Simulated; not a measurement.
# Bands by layer and vacuum level of the (001) face of GeAs (8-atom slab), part 2 of 3

Aim: the bands that angle-resolved photoemission would see on the (001) face of GeAs (8-atom slab), and the vacuum level.

DFT, LDA, plane-wave PAW, default files, scalar-relativistic.

So far, work function, upper face (eV): step 3 (relaxing the atoms) 4.53.

### 4. Bands by layer

The main run: bands along the zone's path, each state's share in the top and middle regions, the DOS and the planar potential.

input.yaml reads:

```yaml
crystal:
  lattice:
    - [3.715, 0.0, 0.0]
    - [0.0, 3.715, 0.0]
    - [0.0, 0.0, 23.249552]
  atoms:
    - { symbol: Ge, position: [1.0, 1.0, 0.6684564979] }
    - { symbol: As, position: [0.5, 0.5, 0.6807551505] }
    - { symbol: Ge, position: [0.5, 0.5, 0.5717345418] }
    - { symbol: As, position: [1.0, 1.0, 0.5574006829] }
    - { symbol: Ge, position: [1.0, 1.0, 0.448075387] }
    - { symbol: As, position: [0.5, 0.5, 0.426502842] }
    - { symbol: Ge, position: [0.5, 0.5, 0.322653615] }
    - { symbol: As, position: [1.0, 1.0, 0.30108107] }
kpoints:
  mp_grid: { grid: [10, 10, 1] }
scf:
  occupations: { method: fermi_dirac, width: 0.05 }
  n_extra_bands: 10
hamiltonian:
  xc: lda
  pseudopotentials: { kind: paw }
output:
  forces: true
  write_potential: true
  volumetric_format: []
  dos:
    projected: true
    de: 0.05
    e_range: [-30, 12]
    method: { smearing: { sigma: 0.15, scheme: gaussian } }
  eigenstates:
    kpoints:
      - [0.5, 0.5, 0.0]
      - [0.475, 0.475, 0.0]
      - [0.45, 0.45, 0.0]
      - [0.425, 0.425, 0.0]
      - [0.4, 0.4, 0.0]
      - [0.375, 0.375, 0.0]
      # [... 40 more points ...]
      - [0.5, 0.42857143, 0.0]
      - [0.5, 0.46428571, 0.0]
    e_range: [-8.0, 4.0]
    unfold:
      supercell_matrix: [[1, 0, 0], [0, 1, 0], [0, 0, 1]]
      layers:
        axis: 3
        edges: [0.129035, 0.374578, 0.436407, 0.545429, 0.626245, 0.852801]
efield:
  axis: 3
  dipole_correction: true
```

Command:

```
$ dft run input.yaml --threads 4 --pin off --max-ram 14336MiB --backend cpu --events-out ev --progress --plain --runs-dir out
```

Numbers of over 12 decimals in the logs are rounded to 6 here.

The program printed:

```text
[...]
Crystal: 8 atoms, lattice volume = 320.872 Å³
Basis set: ecut = 420 eV, 6293 PW (Γ)
Bands: 68, of which v1, the nominal top of the filled ones, is band 58 counted from 1 (57 counted from 0)
Symmetry: 8 space group operations
[...]
k-points: 21 of 100
[...]
SCF iter   1: F=—  HF=-35955.903885 eV  |F-HF|=—  |Δ(HF+E_count)|=         —  Δρ=3.53e-3  dr2=1.31e-1  ethr=1.77e-3  p=0.059 e·Å  D=3.30e-2 V/Å  ΔV_dip=-0.77 eV  dr2_dipole=8.34e-2  V_vac-E_F(+/−)=4.71/5.48 eV  ⟨swp⟩=7.3  Hψ=5347  notcnv=0  defer=8
[...]
SCF iter   7: F=-35955.885068 eV  HF=-35955.885068 eV  |F-HF|=1.80e-8  |Δ(HF+E_count)|=   1.37e-8  Δρ=2.17e-6  dr2=4.83e-8  ethr=8.62e-11  p=0.077 e·Å  D=4.34e-2 V/Å  ΔV_dip=-1.01 eV  dr2_dipole=5.62e-9  V_vac-E_F(+/−)=4.48/5.49 eV  ⟨swp⟩=19.7  Hψ=11713  notcnv=0
[...]
SCF 1 converged in 7 iterations: F = -35955.885068 eV  dr2 = 4.83e-8
[...]
efield: sawtooth ramp at fractional position 0.9409 (kept from the solve that this one continues, or follows in the run), width 0.1000; the density the first Hamiltonian is built on has a dipole p = 0.077 e·Å; the dipole correction subtracts the counter field D = 4.34e-2 V/Å, which shifts the + side's vacuum level by -1.01 eV against the − side's; the planar-averaged density in the ramp window peaks in size at 1.1e-5 e/Å³
[...]
SCF converged after 7 iterations
Free energy (F): -35955.885068 eV
[...]
Internal energy: -35955.849788 eV  (E = F + TS)
E sigma→0 (E₀):  -35955.867428 eV
Entropy (-TS):   -0.035281 eV (-4.410 meV/atom)
Fermi energy:    2.665894 eV
Dipole field:    D = 0.043309 V/Å  (p = 0.076798 e·Å, saw-weighted, corrected)
Work function:   Φ+ = 4.4792 eV   Φ− = 5.4861 eV
[...]
--- Forces (eV/Å), atoms counted from 1 ---
  atom   1  Ge     0.00000000     0.00000000    -0.02578984
  atom   2  As     0.00000000     0.00000000    -0.03743773
  atom   3  Ge     0.00000000     0.00000000     0.04891263
  atom   4  As    -0.00000000     0.00000000     0.07609880
  atom   5  Ge     0.00000000     0.00000000    -0.57232379
  atom   6  As     0.00000000     0.00000000     0.88399625
  atom   7  Ge    -0.00000000     0.00000000    -0.31115551
  atom   8  As     0.00000000     0.00000000    -0.06232138
  max |Σ_I F_I| component: 2.06e-5 eV/Å
--- Band table (eV; the first three rows and the last of 21) ---
  k-point 0: bands = [... 54 lower, 1.0421, 1.0421, 1.5403, 1.5403, 1.7115, 2.6706, 5.0311, 5.4608, ... 6 higher]
  k-point 1: bands = [... 54 lower, 1.1515, 1.2938, 1.6492, 1.8686, 2.3321, 2.6963, 4.9267, 5.2453, ... 6 higher]
  k-point 2: bands = [... 54 lower, 1.4734, 1.8909, 1.9695, 2.2672, 2.8428, 3.3773, 4.4238, 5.0379, ... 6 higher]
  k-point 20: bands = [... 54 lower, -1.3872, -1.3872, 0.2366, 0.5116, 1.6808, 2.6887, 4.7329, 5.3305, ... 6 higher]
```

The job ended after 45 s (4 threads of Arm Neoverse V2, shared host; peak memory 1.2 GiB; 3 min of CPU time).

Numbers from this step:

```yaml
free_energy: -35955.8851 eV
energy_at_zero_smearing: -35955.8674 eV
smearing_term_ts: 0.03528 eV
fermi_energy: 2.666 eV
share_of_occupied_states_in_no_projected_shell: 0.0034 of the occupied states in the window
dos_at_the_fermi_level: 4.218 states/eV/cell
work_function_upper_face: 4.479 eV
work_function_lower_face: 5.487 eV
```

A(k,E), total over k along the path and E. Zero: Fermi level.

Ten even steps from '0' (0.03 eV⁻¹) to '9' (5.40 eV⁻¹), each cell a mean:
```
321000255332223323678753210123
122100244210001222589941011221
000122334200000023367742221000
000001232210000134445642100000
000013432221111333445562000000
222223322343224334455345101222
111013323333234565655536522111
222133201235665554554444622222
111442122566666554332254432111
222432222455443454311135552122
333324223335754423222235565443
113333453346665321221013356211
013453323445664322112223434410
344554222343332110002333643543
554532434332112200121000154355
444222233310001322200000025334
344222212112221210000000003443
443122121222222120000000001444
442211212112121111000000000144
532122121120001111100000000125
443212101211111202200000001344
233221013221112311110000014432
```
Columns: k along the path (Å⁻¹) from 0 to 2.89; rows upwards: E (eV) from -7.7 to 2.44.

A(k,E), top over k along the path and E. Zero: Fermi level.

Ten even steps from '0' (0.01 eV⁻¹) to '9' (1.40 eV⁻¹), each cell a mean:
```
321000366454445424776553210123
223210344311011322698951112322
000233336200000034469942321000
000011242300000125446842100000
000002341220001232334562000000
111112222221112322365344000111
100012212132123334655625311001
322122201325454445433443422233
112433123556766554231253432111
222343221354443465411245442112
332333222344544433333347565333
113322343237676421221013455211
013232333346774322101112524310
233454222342222100001222553532
444532334421112200011000153354
544212243210101221100000024335
233212311112321110000000004432
342232111223332110000000001533
553211112123132211000000000255
632111121130002121000000000026
333212101310001212100000000233
122221013100000221110000013321
```
Columns: k along the path (Å⁻¹) from 0 to 2.89; rows upwards: E (eV) from -7.7 to 2.44.

A(k,E), middle over k along the path and E. Zero: Fermi level.

Ten even steps from '_' (0.01 eV⁻¹) to '@' (1.19 eV⁻¹), each cell a mean:
```
--::..______..====----::::::----::--##**##%%==::::..__..::--
....::..____::----::..______..::::::==%%@@@@--..____..::....
______..::::::--==::____________::----++##**==::......______
__________..::--::::..________..::----==--==--..____________
__________::----::::::........::::::==------++::____________
..........--::..::------::::------==------::--==________....
________..--::..::----::::::--==++==========::==--....______
::::....--::..__..::--==++======----==------==--==::..::::::
......--==....::--==++======++======::::....======--........
::::--==--..::::::----==--======++==--......::====++::::::::
++==----..--::::::::::==**++==--::::--::....::--++****++++++
....==----------::::==++++==--::....::--..__..::::==**::....
__..--==++--::::------==++==--::........----------::--==..__
------++++==::::::::----==--::..______..--++++++##==::--==--
==----==::--++==----==::..::--..____..--........::++==::--==
--::--::::::::------::______::--::--::..__________::==--::--
--====--::..::..::............::::..________________--====--
++==::..::....::................::____________________--==++
==--::::....::......__..__..__......__________________..--==
++--....::::....____..______..__......__________________::++
====--::......____..::::::::::..__....________________--====
::::--::..____..------::::::----..__....__________..----::::
```
Columns: k along the path (Å⁻¹) from 0 to 2.89; rows upwards: E (eV) from -7.7 to 2.44.

A(k,E), bottom over k along the path and E. Zero: Fermi level.

Ten even steps from '0' (0.01 eV⁻¹) to '9' (1.40 eV⁻¹), each cell a mean:
```
210000154211011111479942210012
111100244200000112458821001111
000111434300000024344441111000
000002322310000144444452100000
211125321341112443578963000112
666555322465446546643367213566
112124554445356799742248965321
222134111247987765564355842222
011452012479998533213456442110
112431113445553332101114542111
222323334325853210112112654222
012334675455442111221001275210
124444444533233333112222236521
455544222122222110001112234764
775432321221012100010000023577
654222111210001211100000002446
343210012112221110000000000343
431100121221112210000000000124
110001213100000221000000000011
321122231000000022100000000023
454323210011111012200000001454
123431001111111111210000025421
```
Columns: k along the path (Å⁻¹) from 0 to 2.89; rows upwards: E (eV) from -7.7 to 2.44.

Peaks of A(k,E) at the labelled points: for each region the eleven nearest the zero at most, each over 6 % of that point's highest, and the highest may be left out; weight and spread sum the levels within three half widths or 0.3 eV, so near peaks share levels. Peaks of the spectral function, the first 40 of 104 rows:

```csv
point,weight on,E (eV),A (1/eV),weight near the peak,rms spread of levels (eV)
M,total,-6.34,3.999,4,0.237
M,total,-5.52,3.689,2,0
M,total,-4.6,3.798,4,0.28
M,total,-4.06,3.709,4,0.28
M,total,-2.38,2.354,2,0.137
M,total,-2.2,2.352,2,0.137
M,total,-0.98,1.785,1,0
M,total,0.02,1.739,1,0
M,total,2.08,1.99,3,0.282
M,top,-6.76,0.929,1.293,0.349
M,top,-6.32,1.282,1.135,0.222
M,top,-5.52,0.636,0.307,0
M,top,-4.62,1.158,0.939,0.255
M,top,-4.08,0.596,0.939,0.255
M,top,-2.2,0.545,0.455,0.137
M,top,-0.98,0.575,0.339,0
M,top,0.02,0.189,0.093,0
M,top,2.08,0.657,0.636,0.294
M,middle,-6.34,0.728,0.764,0.232
M,middle,-5.52,0.875,0.496,0
M,middle,-4.6,0.504,0.626,0.271
M,middle,-4.06,0.705,0.626,0.271
M,middle,-2.38,0.672,0.587,0.137
M,middle,-2.2,0.677,0.587,0.137
M,middle,-0.98,0.354,0.198,0
M,middle,0.02,0.162,0.08,0
M,middle,2.1,0.417,0.884,0.24
M,bottom,-7.32,0.415,0.782,0.221
M,bottom,-6.82,1.053,0.799,0.236
M,bottom,-5.52,0.979,0.547,0
M,bottom,-4.6,1.389,1.437,0.28
M,bottom,-4.06,1.247,1.437,0.28
M,bottom,-2.16,0.418,0.272,0.114
M,bottom,-0.98,0.444,0.234,0
M,bottom,0.02,1.198,0.733,0
M,bottom,2.08,0.367,0.546,0.28
Γ,total,-5.76,1.927,2,0.249
Γ,total,-5.28,1.951,2,0.249
Γ,total,-3.76,2.273,3,0.262
Γ,total,-3.2,4.345,4,0.304
```

The DOS has structure finer than the step of the table below, so its rows give means over 1 eV, whole bins alone (the curve runs from -26.9 to 2.58 eV). Peaks (eV: height): total -24.8: 96.4; As 4p -3.2: 2.53, -2.5: 2.97, -1.3: 2.55, -0.4: 2.84; Ge 4p -2.5: 2.03, 1.2: 2.15, 1.8: 2.20, 2.5: 3.11; Ge 4s -11.5: 0.540, -8.4: 2.23, -7.7: 1.49, -6.4: 0.889; As 4s -11.3: 2.51, -7.2: 0.706, -6.4: 0.610, 2.5: 0.409.

The DOS by E, zero at the Fermi level; means over each step; values in states/eV/cell:

```csv
E (eV),total,As 4p,Ge 4p,Ge 4s,As 4s,Ge 3d
-26,0,0,0,0,0,0
-25,37.5,0.0149,0.00178,1.5e-4,0.00706,37.5
-24,2.47,9.3e-4,8.1e-5,5.7e-6,4.1e-4,2.47
-23,0,0,0,0,0,0
-22,0,0,0,0,0,0
-21,0,0,0,0,0,0
-20,0,0,0,0,0,0
-19,0,0,0,0,0,0
-18,0,0,0,0,0,0
-17,0,0,0,0,0,0
-16,0,0,0,0,0,0
-15,2.0e-4,5.9e-6,1.0e-5,8.1e-5,1.0e-4,0
-14,0.452,0.0262,0.0562,0.154,0.214,0
-13,1.34,0.104,0.247,0.348,0.635,3.5e-4
-12,2.50,0.150,0.514,0.444,1.39,0.00193
-11,2.89,0.0905,0.538,0.307,1.95,0.00352
-10,0.881,0.0539,0.138,0.0707,0.616,7.6e-4
-9,1.85,0.593,0.0690,1.06,0.128,7.2e-4
-8,2.89,0.764,0.174,1.53,0.408,0.00112
-7,1.78,0.414,0.125,0.831,0.407,8.0e-4
-6,1.36,0.434,0.284,0.369,0.264,4.8e-4
-5,2.15,0.949,0.828,0.223,0.135,7.6e-4
-4,3.25,1.61,1.29,0.198,0.123,0.00161
-3,4.30,2.28,1.65,0.205,0.123,0.00227
-2,4.29,2.33,1.53,0.235,0.139,0.00235
-1,4.11,2.31,1.26,0.320,0.155,0.00216
0,3.60,2.12,0.915,0.378,0.114,0.00178
1,2.95,0.966,1.36,0.338,0.178,9.2e-4
2,3.25,0.701,1.95,0.164,0.264,5.5e-4
```

Simulated valence spectra by photon energy, shown to 13 eV, since a deeper line would dwarf them at some energies; the 100 % can be that line's tail at the edge; this run's widths, added to any smearing of the DOS itself: Gaussian 0.6 eV, Lorentzian 0.1 eV. Intensity against binding energy, zero at the Fermi level; values in % of the maximum within 13 eV:

```csv
binding energy (eV),21.2 eV,100 eV,1486.7 eV,5950 eV
-1.0,1.26,1.03,1.20,0.665
-0.5,5.23,3.14,4.75,2.69
0.0,39.7,20.6,35.3,20.0
0.5,72.7,36.2,64.3,36.2
1.0,83.2,44.3,72.8,41.2
1.5,94.6,48.7,77.7,42.1
2.0,96.0,48.8,76.2,40.1
2.5,99.3,49.4,79.4,41.6
3.0,93.8,45.7,75.0,38.9
3.5,86.1,42.8,69.5,36.4
4.0,71.0,37.4,58.6,31.5
4.5,63.5,33.7,53.2,28.9
5.0,42.2,26.9,39.7,23.9
5.5,25.9,23.9,31.5,22.6
6.0,18.8,25.6,29.9,24.1
6.5,14.4,34.9,38.6,35.4
7.0,14.6,42.9,48.2,45.9
7.5,22.9,62.5,70.1,65.8
8.0,23.8,63.8,70.9,66.0
8.5,28.9,75.1,79.3,72.1
9.0,19.9,48.4,49.3,43.8
9.5,9.92,25.1,28.4,26.9
10.0,3.71,15.7,24.6,26.7
10.5,5.70,36.5,47.7,50.9
11.0,6.67,81.3,84.4,86.2
11.5,-,98.5,98.6,98.3
12.0,-,71.4,73.0,72.0
12.5,-,48.6,50.2,49.2
```

Maxima picked by a test of local sharpness, so broad peaks and shoulders can be missing; peaks within 0.45 eV of a curve's cut are left out. Valence peaks, by row:

```csv
photon energy (eV),binding energy (eV),height (% of the maximum within 13 eV),main shell,its share (%)
21.2,8.45,29.17,As 4p,90.54
21.2,2.4,100,As 4p,72.95
100,24.8,16553,Ge 3d,100
100,11.4,100,As 4s,80.07
100,8.45,75.94,Ge 4s,68.8
100,7.6,62.99,Ge 4s,57.76
100,6.45,35.26,Ge 4s,46.2
100,2.4,49.78,As 4p,49.77
1487,24.8,3041,Ge 3d,99.97
1487,11.4,100,As 4s,75.9
1487,8.4,81.15,Ge 4s,61.75
1487,7.55,70.48,Ge 4s,52.48
1487,6.4,39.19,Ge 4s,40.73
1487,2.4,79.7,As 4p,58.1
1487,1.45,77.82,As 4p,57.43
5950,24.8,271.9,Ge 3d,99.79
5950,11.4,100,As 4s,81.83
5950,8.4,74.23,Ge 4s,71.67
5950,7.55,66.06,Ge 4s,60.29
5950,6.45,35.55,Ge 4s,49.16
5950,2.45,41.75,As 4p,47.74
5950,1.3,42.68,As 4p,44.74
```

The planar mean, electrostatic potential oscillates, so the rows of the table below give means over windows of 1 Å about each position, cut where the curve ends. Its maxima inside the range that stand out by 2 % of the span (Å: eV): 1.6: 5.49, 8.7: 2.35, 11.6: 2.19, 14.4: 0.737. Its minima: 7.4: -9.42, 10.3: -9.57, 13.4: -9.79, 15.4: -9.69.

From the Fermi level. The planar mean, electrostatic potential by z; means over each step:

```csv
z (Å),"planar mean, electrostatic potential (eV)"
0,5.19
1,5.44
2,5.49
3,5.49
4,5.47
5,5.24
6,2.08
7,-6.19
8,-3.88
9,0.345
10,-7.04
11,-3.27
12,0.121
13,-7.81
14,-3.11
15,-4.98
16,-6.70
17,2.05
18,4.33
19,4.47
20,4.48
21,4.48
22,4.56
23,4.88
```

Shapes are the site's partial DOS without matrix elements, which overweights lines from ligand s bands. The intensity by emission energy less the core level's binding energy, zero at the Fermi level; read off at these points; 7 of 10 lines; values in % of the unpolarised maximum:

```csv
emission energy less the core level's binding energy (eV),Ge K-beta valence,"Ge K-beta valence, E along x","Ge K-beta valence, E along y","Ge K-beta valence, E along z",Ge L3-N1,As K-beta valence,"As K-beta valence, E along x"
-26.0,0.624,0.647,0.647,0.577,0.235,0.704,0.697
-24.0,0.788,0.819,0.819,0.726,0.306,0.890,0.885
-22.0,0.991,1.03,1.03,0.905,0.410,0.922,0.914
-20.0,1.36,1.42,1.42,1.23,0.593,1.17,1.16
-18.0,2.06,2.16,2.16,1.85,0.963,1.60,1.60
-16.0,3.81,4.02,4.02,3.40,2.08,2.48,2.50
-14.0,11.5,12.2,12.2,10.1,14.5,5.19,5.28
-12.0,29.4,31.3,31.3,25.6,32.4,9.99,10.4
-11.5,31.2,33.4,33.4,26.8,32.0,10.9,11.4
-10.0,21.6,24.2,24.2,16.5,26.9,17.1,18.2
-8.0,20.6,22.0,22.0,17.9,97.9,33.8,35.7
-6.0,38.7,42.2,42.2,31.5,35.0,40.9,43.6
-4.0,86.8,86.0,86.0,88.3,19.1,79.2,80.6
-2.8,99.9,96.0,96.0,108,18.8,97.5,93.4
-2.7,100.0,95.9,95.9,108,18.8,98.3,93.7
-2.0,95.7,92.7,92.7,102,20.1,99.7,91.6
0.0,46.1,47.5,47.5,42.2,13.2,61.2,48.4
```

Sums over each group's atoms; left-over states aren't shared out by site. Site centres, by row:

```csv
group,element,shell,occupied states,centre of occupied part (eV),centre up to the window's top (eV)
layer 1,Ge,4s,1.639,-7.677,-6.915
layer 1,Ge,4p,2.233,-4.559,-2.224
layer 1,Ge,3d,9.998,-24.89,-24.89
layer 2,As,4s,1.693,-9.895,-9.048
layer 2,As,4p,3.354,-3.631,-2.748
layer 3,Ge,4s,1.63,-7.561,-6.664
layer 3,Ge,4p,2.307,-4.596,-2.551
layer 3,Ge,3d,9.998,-24.74,-24.74
other layers,As,4s,5.051,-9.868,-8.975
other layers,As,4p,10.03,-3.533,-2.755
other layers,Ge,4s,3.185,-7.671,-6.687
other layers,Ge,4p,4.597,-4.333,-2.679
other layers,Ge,3d,20,-24.71,-24.71
```

Window up to 2.6 eV. Shell moments, by row:

```csv
element,shell,occupied states an atom,centre of occupied part (eV),rms width of occupied part (eV),centre up to the window's top (eV),rms width up to the window's top (eV)
Ge,4s,1.614,-7.645,3.311,-6.738,4.116
Ge,4p,2.284,-4.455,3.644,-2.523,4.145
Ge,3d,9.998,-24.76,0.4537,-24.76,0.4963
As,4s,1.686,-9.875,3.155,-8.993,4.306
As,4p,3.346,-3.557,2.936,-2.753,3.228
```

Shapes are the site's partial DOS without matrix elements, which overweights lines from ligand s bands. Emission peaks, by row:

```csv
line,energy (eV),height (%)
Ge K-beta valence,-11.5,31.22
Ge K-beta valence,-2.75,100
"Ge K-beta valence, E along x",-11.45,33.42
"Ge K-beta valence, E along x",-2.8,96
"Ge K-beta valence, E along y",-11.45,33.42
"Ge K-beta valence, E along y",-2.8,96
"Ge K-beta valence, E along z",-11.55,26.9
"Ge K-beta valence, E along z",-2.7,108
Ge L3-N1,-11.8,32.84
Ge L3-N1,-8.25,100
Ge L3-N1,-1.2,22.31
As K-beta valence,-2.2,100
"As K-beta valence, E along x",-2.6,93.75
"As K-beta valence, E along y",-2.6,93.75
"As K-beta valence, E along z",-1.5,117.3
As L3-N1,-11.3,100
As L3-N1,-7.5,28.85
```

The spectra weight each projected shell by its atomic cross section (Dirac–Hartree–Slater) and angular factor, for unpolarised light with the analyser at 90° from the beam. Broadening, on top of any smearing of the DOS itself: a Gaussian of 0.6 eV and a Lorentzian of 0.1 eV plus 0 times the binding energy (full widths), Fermi edge at 77 K. Each atom is damped by exp[−depth/(λ cos θ)], θ = 0° from the normal, λ from the universal curve. Curves are cut 10 eV under the photon energy, above any shell that the free atom's threshold puts out of reach, or at the lower edge of the window: 11.2 eV at 21.2 eV, 26.9 eV at 100 eV, 26.9 eV at 1486.7 eV and 26.9 eV at 5950 eV. Dipole terms alone, which is rough above 3 keV; no background, satellites or final-state effects.

[end of part 2 of 3]

[Logs are printed without paths, hosts, clocks, repeated set-up lines and the standing remarks that a program may print on its own settings, such as how far it seeks lower states.]

[Hosts, paths, dates, database ids (printed as entryN), source tags and the programs' standing remarks are cut or masked in the printed files.]

[Maps of the electrostatic potential energy from the program leave out the sawtooth potential of an applied field or a dipole correction, so their vacuum need not be flat; work functions include it.]
